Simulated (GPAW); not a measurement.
# Near-edge structure at the Te K edge of Cd2TeSe (P3m1)

Aim: the near-edge shape at the Te K edge of Cd2TeSe (P3m1), and what the core hole does to it.

Program: GPAW 26.7.0. Level of theory: X-ray absorption from dipole matrix elements to empty bands, plane-wave PAW LDA. Results are calculated unless marked as measured.

Report form: the programs' logs are mostly left out.

## (1) Starting point

The structure is trigonal, space group P3m1 (No. 156). The conventional cell has a = 4.491 Å, b = 4.491 Å, c = 7.341 Å, α = 90.00°, β = 90.00°, γ = 120.00°. Te has 4 Cd at 2.80 to 2.84 Å nearest. Nearest to Cd lie 3 Se at 2.71 Å and 1 Te at 2.84 Å. Nearest to Cd lie 1 Se at 2.66 Å and 3 Te at 2.80 Å. Nearest to Se lie 4 Cd at 2.66 to 2.71 Å. Farther neighbours and most contacts between anions are not listed.

Coordinates:

```
Te Cd Se
1.0
     4.49127    0.00000    0.00000
    -2.24564    3.88955    0.00000
     0.00000    0.00000    7.34133
Te Cd Se
1 2 1
Cartesian
  0.0000 0.0000 4.6095
  0.0000 0.0000 0.1109
  2.2456 1.2965 3.5510
  2.2456 1.2965 0.8906
```

## (2) The field without a hole

The ground state comes first: it tells whether the system has a gap, which decides how the excited electron is treated.

File scf.py:

```python
import numpy as np
from ase import Atoms
from ase.parallel import parprint, paropen
from gpaw import GPAW, PW, FermiDirac, Mixer, MixerDif, setup_paths
from gpaw.test import gen
setup_paths.insert(0, '.')
gen('Te', name='nch1s', xcname='LDA', corehole=(1, 0, 0), write_xml=True)
from gpaw.mpi import world
world.barrier()

atoms = Atoms('TeCd2Se',
    cell=[[4.49127047, 0, 0],
     [-2.24563523, 3.88955432, 0],
     [0, 0, 7.34132967]],
    scaled_positions=[[0, 0, 0.62788681],
     [0, 0, 0.01510741],
     [0.66666667, 0.33333333, 0.48369859],
     [0.66666667, 0.33333333, 0.12130819]],
    pbc=True)
atoms.calc = calc = GPAW(legacy_gpaw=True, mode=PW(430), xc='LDA', setups={0: 'nch1s'},
    kpts={'size': (6, 6, 4), 'gamma': True}, occupations=FermiDirac(0.05),
    charge=0, mixer=Mixer(0.1, 5, 50), maxiter=150,
    convergence={'density': 0.0001}, txt='scf.txt')
energy = atoms.get_potential_energy() + calc.get_reference_energy()
ef = calc.get_fermi_level()
out = dict(energy=energy, fermi=ef, forces=atoms.get_forces().tolist())
parprint(f'all-electron energy {energy:.4f} eV, Fermi level {ef:.4f} eV')
ev = np.array([[calc.get_eigenvalues(k, s) for k in range(len(calc.get_ibz_k_points()))] for s in range(calc.get_number_of_spins())])
out['homo'], out['lumo'], out['counts'] = ev[ev < ef].max(), ev[ev > ef].min(), sorted(set((ev < ef).sum((0, 2)).tolist()))
out['filled'] = (ev[:, 0] < ef).sum(1).tolist()
import json
with paropen('out.json', 'w') as f:
    json.dump(out, f)
```

On the command line:

```sh
$ OMP_NUM_THREADS=1 mpirun -n 4 gpaw python scf.py
```

The job ended after 29 s (4 MPI ranks of Arm Neoverse N1, shared host; peak memory 0.2 GiB; 1.9 min of CPU time).

The mesh shows no gap, so the system is treated as a metal and the core electron is put at the Fermi level (neutral cell).

## (3) Spectrum without a core hole, Te atom 1

This cheap baseline ignores the attraction of the hole: it shows the absorber's empty states as they are in the ground state. The data set with a hole of occupation 0 only carries the core orbital.

The absorber has 3 Cd at 2.80 Å and 1 Cd at 2.84 Å (tetrahedral, site symmetry 3m).

File xas.py:

```python
import numpy as np
from ase import Atoms
from ase.parallel import parprint, paropen
from gpaw import GPAW, PW, FermiDirac, Mixer, MixerDif, setup_paths
from gpaw.test import gen
setup_paths.insert(0, '.')
gen('Te', name='nch1s', xcname='LDA', corehole=(1, 0, 0), write_xml=True)
from gpaw.mpi import world
world.barrier()

atoms = Atoms('TeCd2Se',
    cell=[[4.49127047, 0, 0],
     [-2.24563523, 3.88955432, 0],
     [0, 0, 7.34132967]],
    scaled_positions=[[0, 0, 0.62788681],
     [0, 0, 0.01510741],
     [0.66666667, 0.33333333, 0.48369859],
     [0.66666667, 0.33333333, 0.12130819]],
    pbc=True)
atoms.calc = calc = GPAW(legacy_gpaw=True, mode=PW(430), xc='LDA', setups={0: 'nch1s'},
    kpts={'size': (9, 9, 5), 'gamma': True}, occupations=FermiDirac(0.1),
    charge=0, mixer=Mixer(0.1, 5, 50), maxiter=150,
    convergence={'density': 0.0001}, txt='scf.txt')
energy = atoms.get_potential_energy() + calc.get_reference_energy()
ef = calc.get_fermi_level()
out = dict(energy=energy, fermi=ef, forces=atoms.get_forces().tolist())
parprint(f'all-electron energy {energy:.4f} eV, Fermi level {ef:.4f} eV')
ev = np.array([[calc.get_eigenvalues(k, s) for k in range(len(calc.get_ibz_k_points()))] for s in range(calc.get_number_of_spins())])
out['homo'], out['lumo'], out['counts'] = ev[ev < ef].max(), ev[ev > ef].min(), sorted(set((ev < ef).sum((0, 2)).tolist()))
out['filled'] = (ev[:, 0] < ef).sum(1).tolist()

from ase.units import Ha
from gpaw.xas import dipole_matrix_elements
nb = int(calc.get_number_of_electrons() / 2) + 79
top, nb = nb, nb + 8 + nb // 12
nscf = calc.fixed_density(kpts={'size': (5, 5, 3), 'gamma': True}, nbands=nb,
    convergence={'bands': top, 'eigenstates': 1e-5}, maxiter=60, txt='nscf.txt')
cell = atoms.cell.array
ops = [cell.T @ U.T @ np.linalg.inv(cell.T) for U in nscf.wfs.kd.symmetry.op_scc]
E = np.arange(-25, 34, 0.1)
fwhm = np.interp(E, [4, 25], [9.89, 9.89])
Y, X, zero, highest = 0, 0, 1e9, 1e9
for spin in range(nscf.get_number_of_spins()):
    wfs = nscf.wfs
    A = dipole_matrix_elements(wfs.setups[0])
    eps = np.zeros((wfs.kd.nibzkpts, nb))
    d = np.zeros((3, A.shape[1], wfs.kd.nibzkpts, nb), complex)
    for kpt in wfs.kpt_u:
        if kpt.s == spin and 0 in kpt.P_ani:
            eps[kpt.k] = kpt.eps_n * Ha
            d[:, :, kpt.k] = (kpt.weight * wfs.nspins / 2) ** 0.5 * np.inner(A, kpt.P_ani[0])
    world.sum(eps)
    world.sum(d)
    T = np.einsum('amkn,bmkn->abkn', d, d.conj()).real
    T = sum(np.einsum('ai,ijkn,bj->abkn', R, T, R) for R in ops) / len(ops)
    empty = eps > ef
    zero, highest = min(zero, eps[empty].min()), min(highest, eps[:, top - 1].min())
    lines = [(eps, T, empty)] if spin == 0 else lines + [(eps, T, empty)]
for eps, T, empty in lines:
    f = np.einsum('aakn->akn', T).reshape(3, -1)
    x = eps.ravel() - zero
    w = np.interp(x, E, fwhm) / 2.35482
    g = np.exp(-0.5 * ((E[:, None] - x) / w) ** 2) / (w * (2 * np.pi) ** 0.5)
    Y = Y + (f * empty.ravel()) @ g.T
    X = X + (f * ~empty.ravel()) @ g.T
out.update(E=E.round(2).tolist(), xas=Y.tolist(), xes=X.tolist(), zero=zero, valid=highest - zero, nk=len(eps), nb=nb)
for i in range(0, len(E), 10):
    parprint(f'{E[i]:7.2f}', *(f'{v:10.3e}' for v in Y[:, i]))
import json
with paropen('out.json', 'w') as f:
    json.dump(out, f)
```

On the command line:

```sh
$ OMP_NUM_THREADS=1 mpirun -n 4 gpaw python xas.py
```

Wall time 2.1 min (4 MPI ranks); peak memory 0.32 GiB; 8.3 min of CPU time.

The Te K spectrum, Te atom 1, no core hole (energy from the lowest empty level; intensity scaled to a mean of 1 over the first 20 eV; polarised curves are means over the symmetry-equivalent atoms):

```tsv
E (eV)	isotropic	ε ⊥ c	ε ∥ c
-2.0	0.35	0.33	0.38
-1.5	0.40	0.38	0.44
-1.0	0.46	0.44	0.50
-0.5	0.52	0.50	0.57
0.0	0.59	0.57	0.63
0.5	0.65	0.63	0.70
1.0	0.72	0.70	0.77
1.5	0.79	0.76	0.83
2.0	0.85	0.82	0.89
2.5	0.91	0.88	0.95
3.0	0.96	0.94	1.01
3.5	1.01	0.99	1.05
4.0	1.05	1.03	1.09
4.5	1.09	1.07	1.12
5.0	1.11	1.10	1.15
5.5	1.13	1.12	1.16
6.0	1.15	1.14	1.17
6.5	1.15	1.14	1.18
7.0	1.16	1.15	1.17
7.5	1.15	1.14	1.17
8.0	1.14	1.14	1.15
8.5	1.13	1.12	1.14
9.0	1.11	1.11	1.12
9.5	1.10	1.09	1.10
10.0	1.08	1.08	1.08
10.5	1.06	1.06	1.06
11.0	1.04	1.04	1.05
11.5	1.03	1.03	1.03
12.0	1.01	1.01	1.01
12.5	1.00	1.00	1.00
13.0	0.99	0.99	0.99
13.5	0.98	0.98	0.98
14.0	0.97	0.97	0.97
14.5	0.97	0.97	0.96
15.0	0.96	0.97	0.96
15.5	0.96	0.97	0.95
16.0	0.96	0.97	0.95
16.5	0.96	0.97	0.95
17.0	0.96	0.97	0.94
17.5	0.96	0.97	0.94
18.0	0.96	0.97	0.94
18.5	0.96	0.97	0.95
19.0	0.97	0.98	0.95
19.5	0.97	0.98	0.95
20.0	0.97	0.98	0.95
20.5	0.97	0.98	0.96
21.0	0.97	0.98	0.97
21.5	0.97	0.98	0.97
22.0	0.98	0.98	0.98
22.5	0.98	0.97	0.99
23.0	0.98	0.97	0.99
23.5	0.98	0.97	1.00
24.0	0.99	0.98	1.01
24.5	0.99	0.98	1.01
25.0	0.99	0.98	1.02
25.5	1.00	0.98	1.03
26.0	1.00	0.99	1.03
26.5	1.01	0.99	1.03
27.0	1.01	1.00	1.04
27.5	1.01	1.00	1.04
28.0	1.02	1.01	1.04
28.5	1.02	1.01	1.04
29.0	1.02	1.02	1.03
29.5	1.03	1.02	1.03
30.0	1.03	1.03	1.03
30.5	1.03	1.03	1.02
31.0	1.02	1.03	1.02
31.5	1.02	1.03	1.01
32.0	1.02	1.02	1.00
```

Main maxima below 27 eV (height): 6.8 eV (1.16). A K edge sees empty p states on the absorber.

The same matrix elements for filled bands give the Te K emission of Te atom 1 (ground-state approximation; energy from the lowest empty level, largest value 1):

```tsv
E (eV)	emission
-24.00	0.00
-23.25	0.00
-22.50	0.00
-21.75	0.00
-21.00	0.00
-20.25	0.00
-19.50	0.00
-18.75	0.00
-18.00	0.01
-17.25	0.01
-16.50	0.02
-15.75	0.02
-15.00	0.03
-14.25	0.05
-13.50	0.07
-12.75	0.10
-12.00	0.14
-11.25	0.19
-10.50	0.25
-9.75	0.32
-9.00	0.41
-8.25	0.50
-7.50	0.60
-6.75	0.70
-6.00	0.79
-5.25	0.87
-4.50	0.94
-3.75	0.98
-3.00	1.00
-2.25	0.99
-1.50	0.95
-0.75	0.88
0.00	0.80
0.75	0.70
1.50	0.60
2.25	0.50
3.00	0.40
```

Emission maxima: -3.0 eV (1.00).

## (4) Reference energy of the supercell

The photon energy needs a difference of total energies, so the cell and mesh of the coming hole run are first run without a hole.

scf.py: that of step 2 with these lines changed.

```diff
@@ -10,13 +10,21 @@
 
-atoms = Atoms('TeCd2Se',
-    cell=[[4.49127047, 0, 0],
-     [-2.24563523, 3.88955432, 0],
-     [0, 0, 7.34132967]],
-    scaled_positions=[[0, 0, 0.62788681],
-     [0, 0, 0.01510741],
-     [0.66666667, 0.33333333, 0.48369859],
-     [0.66666667, 0.33333333, 0.12130819]],
+atoms = Atoms('Te3Cd6Se3',
+    cell=[[6.7369057, 3.88955432, 0],
+     [0, -7.77910864, 0],
+     [2.24563523, 3.88955432, -7.34132967]],
+    scaled_positions=[[0.2092956, 0.7907044, 0.37211319],
+     [0.54262894, 0.45737106, 0.37211319],
+     [0.87596227, 0.12403773, 0.37211319],
+     [0.0050358, 0.9949642, 0.98489259],
+     [0.33836914, 0.66163086, 0.98489259],
+     [0.67170247, 0.32829753, 0.98489259],
+     [0.4945662, 0.83876714, 0.51630141],
+     [0.82789953, 0.5054338, 0.51630141],
+     [0.16123286, 0.17210047, 0.51630141],
+     [0.3737694, 0.95956394, 0.87869181],
+     [0.70710273, 0.6262306, 0.87869181],
+     [0.04043606, 0.29289727, 0.87869181]],
     pbc=True)
 atoms.calc = calc = GPAW(legacy_gpaw=True, mode=PW(430), xc='LDA', setups={0: 'nch1s'},
-    kpts={'size': (6, 6, 4), 'gamma': True}, occupations=FermiDirac(0.05),
+    kpts={'size': (3, 3, 3), 'gamma': True}, occupations=FermiDirac(0.1),
     charge=0, mixer=Mixer(0.1, 5, 50), maxiter=150,
```

On the command line:

```sh
$ OMP_NUM_THREADS=1 mpirun -n 4 gpaw python scf.py
```

The job ended after 1.8 min (4 MPI ranks; peak memory 0.34 GiB).

Reference energy: -1664218.812 eV with the cores included.

## (5) Spectrum with XCH, Te atom 1

The holes are 7.8 Å apart. In GPAW the data set carries the hole's charge, so charge=0 means a charged cell and charge=-1 a neutral one. The excited electron is kept in the cell, where it fills the lowest empty states and screens the hole. After the field has converged, empty bands are computed with the density fixed and the dipole matrix elements are summed.

xas.py: that of step 3 with these lines changed.

```diff
@@ -6,3 +6,3 @@
 setup_paths.insert(0, '.')
-gen('Te', name='nch1s', xcname='LDA', corehole=(1, 0, 0), write_xml=True)
+gen('Te', name='fch1s', xcname='LDA', corehole=(1, 0, 1), write_xml=True)
 from gpaw.mpi import world
@@ -10,14 +10,22 @@
 
-atoms = Atoms('TeCd2Se',
-    cell=[[4.49127047, 0, 0],
-     [-2.24563523, 3.88955432, 0],
-     [0, 0, 7.34132967]],
-    scaled_positions=[[0, 0, 0.62788681],
-     [0, 0, 0.01510741],
-     [0.66666667, 0.33333333, 0.48369859],
-     [0.66666667, 0.33333333, 0.12130819]],
+atoms = Atoms('Te3Cd6Se3',
+    cell=[[6.7369057, 3.88955432, 0],
+     [0, -7.77910864, 0],
+     [2.24563523, 3.88955432, -7.34132967]],
+    scaled_positions=[[0.2092956, 0.7907044, 0.37211319],
+     [0.54262894, 0.45737106, 0.37211319],
+     [0.87596227, 0.12403773, 0.37211319],
+     [0.0050358, 0.9949642, 0.98489259],
+     [0.33836914, 0.66163086, 0.98489259],
+     [0.67170247, 0.32829753, 0.98489259],
+     [0.4945662, 0.83876714, 0.51630141],
+     [0.82789953, 0.5054338, 0.51630141],
+     [0.16123286, 0.17210047, 0.51630141],
+     [0.3737694, 0.95956394, 0.87869181],
+     [0.70710273, 0.6262306, 0.87869181],
+     [0.04043606, 0.29289727, 0.87869181]],
     pbc=True)
-atoms.calc = calc = GPAW(legacy_gpaw=True, mode=PW(430), xc='LDA', setups={0: 'nch1s'},
-    kpts={'size': (9, 9, 5), 'gamma': True}, occupations=FermiDirac(0.1),
-    charge=0, mixer=Mixer(0.1, 5, 50), maxiter=150,
+atoms.calc = calc = GPAW(legacy_gpaw=True, mode=PW(430), xc='LDA', setups={0: 'fch1s'},
+    kpts={'size': (3, 3, 3), 'gamma': True}, occupations=FermiDirac(0.1),
+    charge=-1, mixer=Mixer(0.1, 5, 50), maxiter=150,
     convergence={'density': 0.0001}, txt='scf.txt')
@@ -33,5 +41,5 @@
 from gpaw.xas import dipole_matrix_elements
-nb = int(calc.get_number_of_electrons() / 2) + 79
+nb = int(calc.get_number_of_electrons() / 2) + 231
 top, nb = nb, nb + 8 + nb // 12
-nscf = calc.fixed_density(kpts={'size': (5, 5, 3), 'gamma': True}, nbands=nb,
+nscf = calc.fixed_density(kpts={'size': (3, 3, 3), 'gamma': True}, nbands=nb,
     convergence={'bands': top, 'eigenstates': 1e-5}, maxiter=60, txt='nscf.txt')
@@ -39,3 +47,3 @@
 ops = [cell.T @ U.T @ np.linalg.inv(cell.T) for U in nscf.wfs.kd.symmetry.op_scc]
-E = np.arange(-25, 34, 0.1)
+E = np.arange(-6, 34, 0.1)
 fwhm = np.interp(E, [4, 25], [9.89, 9.89])
```

On the command line:

```sh
$ OMP_NUM_THREADS=1 mpirun -n 4 gpaw python xas.py
```

The job ended after 13 min (4 MPI ranks; peak memory 0.67 GiB).

The Te K spectrum, Te atom 1, excited-electron core hole (neutral cell) (energy from the lowest empty level; intensity scaled to a mean of 1 over the first 20 eV; polarised curves are means over the symmetry-equivalent atoms):

```tsv
E (eV)	isotropic	ε ⊥ c	ε ∥ c
-2.0	0.45	0.45	0.47
-1.5	0.51	0.51	0.53
-1.0	0.58	0.57	0.59
-0.5	0.64	0.63	0.66
0.0	0.70	0.69	0.72
0.5	0.76	0.75	0.78
1.0	0.82	0.81	0.84
1.5	0.88	0.87	0.90
2.0	0.93	0.92	0.95
2.5	0.97	0.96	0.99
3.0	1.01	1.00	1.03
3.5	1.04	1.03	1.06
4.0	1.06	1.06	1.08
4.5	1.08	1.07	1.09
5.0	1.09	1.09	1.10
5.5	1.10	1.09	1.11
6.0	1.10	1.09	1.10
6.5	1.09	1.09	1.10
7.0	1.08	1.08	1.09
7.5	1.07	1.07	1.07
8.0	1.06	1.06	1.06
8.5	1.04	1.04	1.05
9.0	1.03	1.03	1.03
9.5	1.02	1.02	1.02
10.0	1.01	1.01	1.01
10.5	1.00	1.00	1.00
11.0	0.99	0.99	0.99
11.5	0.98	0.98	0.98
12.0	0.98	0.98	0.98
12.5	0.98	0.98	0.97
13.0	0.97	0.98	0.97
13.5	0.98	0.98	0.97
14.0	0.98	0.98	0.97
14.5	0.98	0.99	0.97
15.0	0.98	0.99	0.97
15.5	0.99	0.99	0.97
16.0	0.99	1.00	0.97
16.5	1.00	1.00	0.98
17.0	1.00	1.01	0.98
17.5	1.00	1.01	0.99
18.0	1.01	1.02	0.99
18.5	1.01	1.02	1.00
19.0	1.02	1.02	1.00
19.5	1.02	1.02	1.01
20.0	1.02	1.02	1.02
20.5	1.03	1.02	1.03
21.0	1.03	1.02	1.04
21.5	1.03	1.02	1.05
22.0	1.03	1.03	1.05
22.5	1.04	1.03	1.06
23.0	1.04	1.03	1.07
23.5	1.05	1.03	1.07
24.0	1.05	1.04	1.08
24.5	1.05	1.04	1.08
25.0	1.06	1.04	1.09
25.5	1.06	1.05	1.09
26.0	1.07	1.05	1.09
26.5	1.07	1.06	1.09
27.0	1.07	1.06	1.08
27.5	1.07	1.07	1.08
28.0	1.07	1.07	1.08
28.5	1.07	1.07	1.07
29.0	1.07	1.07	1.06
29.5	1.06	1.07	1.05
30.0	1.06	1.06	1.04
30.5	1.05	1.06	1.03
31.0	1.03	1.05	1.01
31.5	1.02	1.03	0.99
32.0	1.00	1.02	0.97
```

Main maxima below 27 eV (height): 5.6 eV (1.10). 

## (6) Reference energy of the cell

The cell and mesh change for the next run, so it gets a reference energy of its own.

File scf.py:

```python
import numpy as np
from ase import Atoms
from ase.parallel import parprint, paropen
from gpaw import GPAW, PW, FermiDirac, Mixer, MixerDif, setup_paths
from gpaw.test import gen
setup_paths.insert(0, '.')
gen('Te', name='nch1s', xcname='LDA', corehole=(1, 0, 0), write_xml=True)
from gpaw.mpi import world
world.barrier()

atoms = Atoms('TeCd2Se',
    cell=[[-2.24563523, -3.88955432, 0],
     [-4.49127047, 0, 0],
     [0, 0, -7.34132967]],
    scaled_positions=[[0, 0, 0.37211319],
     [0, 0, 0.98489259],
     [0.66666667, 0.66666667, 0.51630141],
     [0.66666667, 0.66666667, 0.87869181]],
    pbc=True)
atoms.calc = calc = GPAW(legacy_gpaw=True, mode=PW(430), xc='LDA', setups={0: 'nch1s'},
    kpts={'size': (5, 5, 3), 'gamma': True}, occupations=FermiDirac(0.1),
    charge=0, mixer=Mixer(0.1, 5, 50), maxiter=150,
    convergence={'density': 0.0001}, txt='scf.txt')
energy = atoms.get_potential_energy() + calc.get_reference_energy()
ef = calc.get_fermi_level()
out = dict(energy=energy, fermi=ef, forces=atoms.get_forces().tolist())
parprint(f'all-electron energy {energy:.4f} eV, Fermi level {ef:.4f} eV')
ev = np.array([[calc.get_eigenvalues(k, s) for k in range(len(calc.get_ibz_k_points()))] for s in range(calc.get_number_of_spins())])
out['homo'], out['lumo'], out['counts'] = ev[ev < ef].max(), ev[ev > ef].min(), sorted(set((ev < ef).sum((0, 2)).tolist()))
out['filled'] = (ev[:, 0] < ef).sum(1).tolist()
import json
with paropen('out.json', 'w') as f:
    json.dump(out, f)
```

On the command line:

```sh
$ OMP_NUM_THREADS=1 mpirun -n 4 gpaw python scf.py
```

Elapsed: 18 s, on 4 MPI ranks; peak memory 0.2 GiB.

(Continued in part 2 of 2.)

[Logs are printed without paths, hosts, clocks, repeated set-up lines and the standing remarks that a program may print on its own settings, such as how far it seeks lower states.]

[Hosts, paths, dates, database ids (printed as entryN), source tags and the programs' standing remarks are cut or masked in the printed files.]

[Lists of maxima count a maximum above −3 eV only where it reaches 4 % of the highest in the window and stands out from its surroundings by 2 % of it (1.5 % where it reaches 55 %); shoulders and weaker maxima are passed over, and of the rest the first, up to two pre-edge ones and the few strongest are named.]
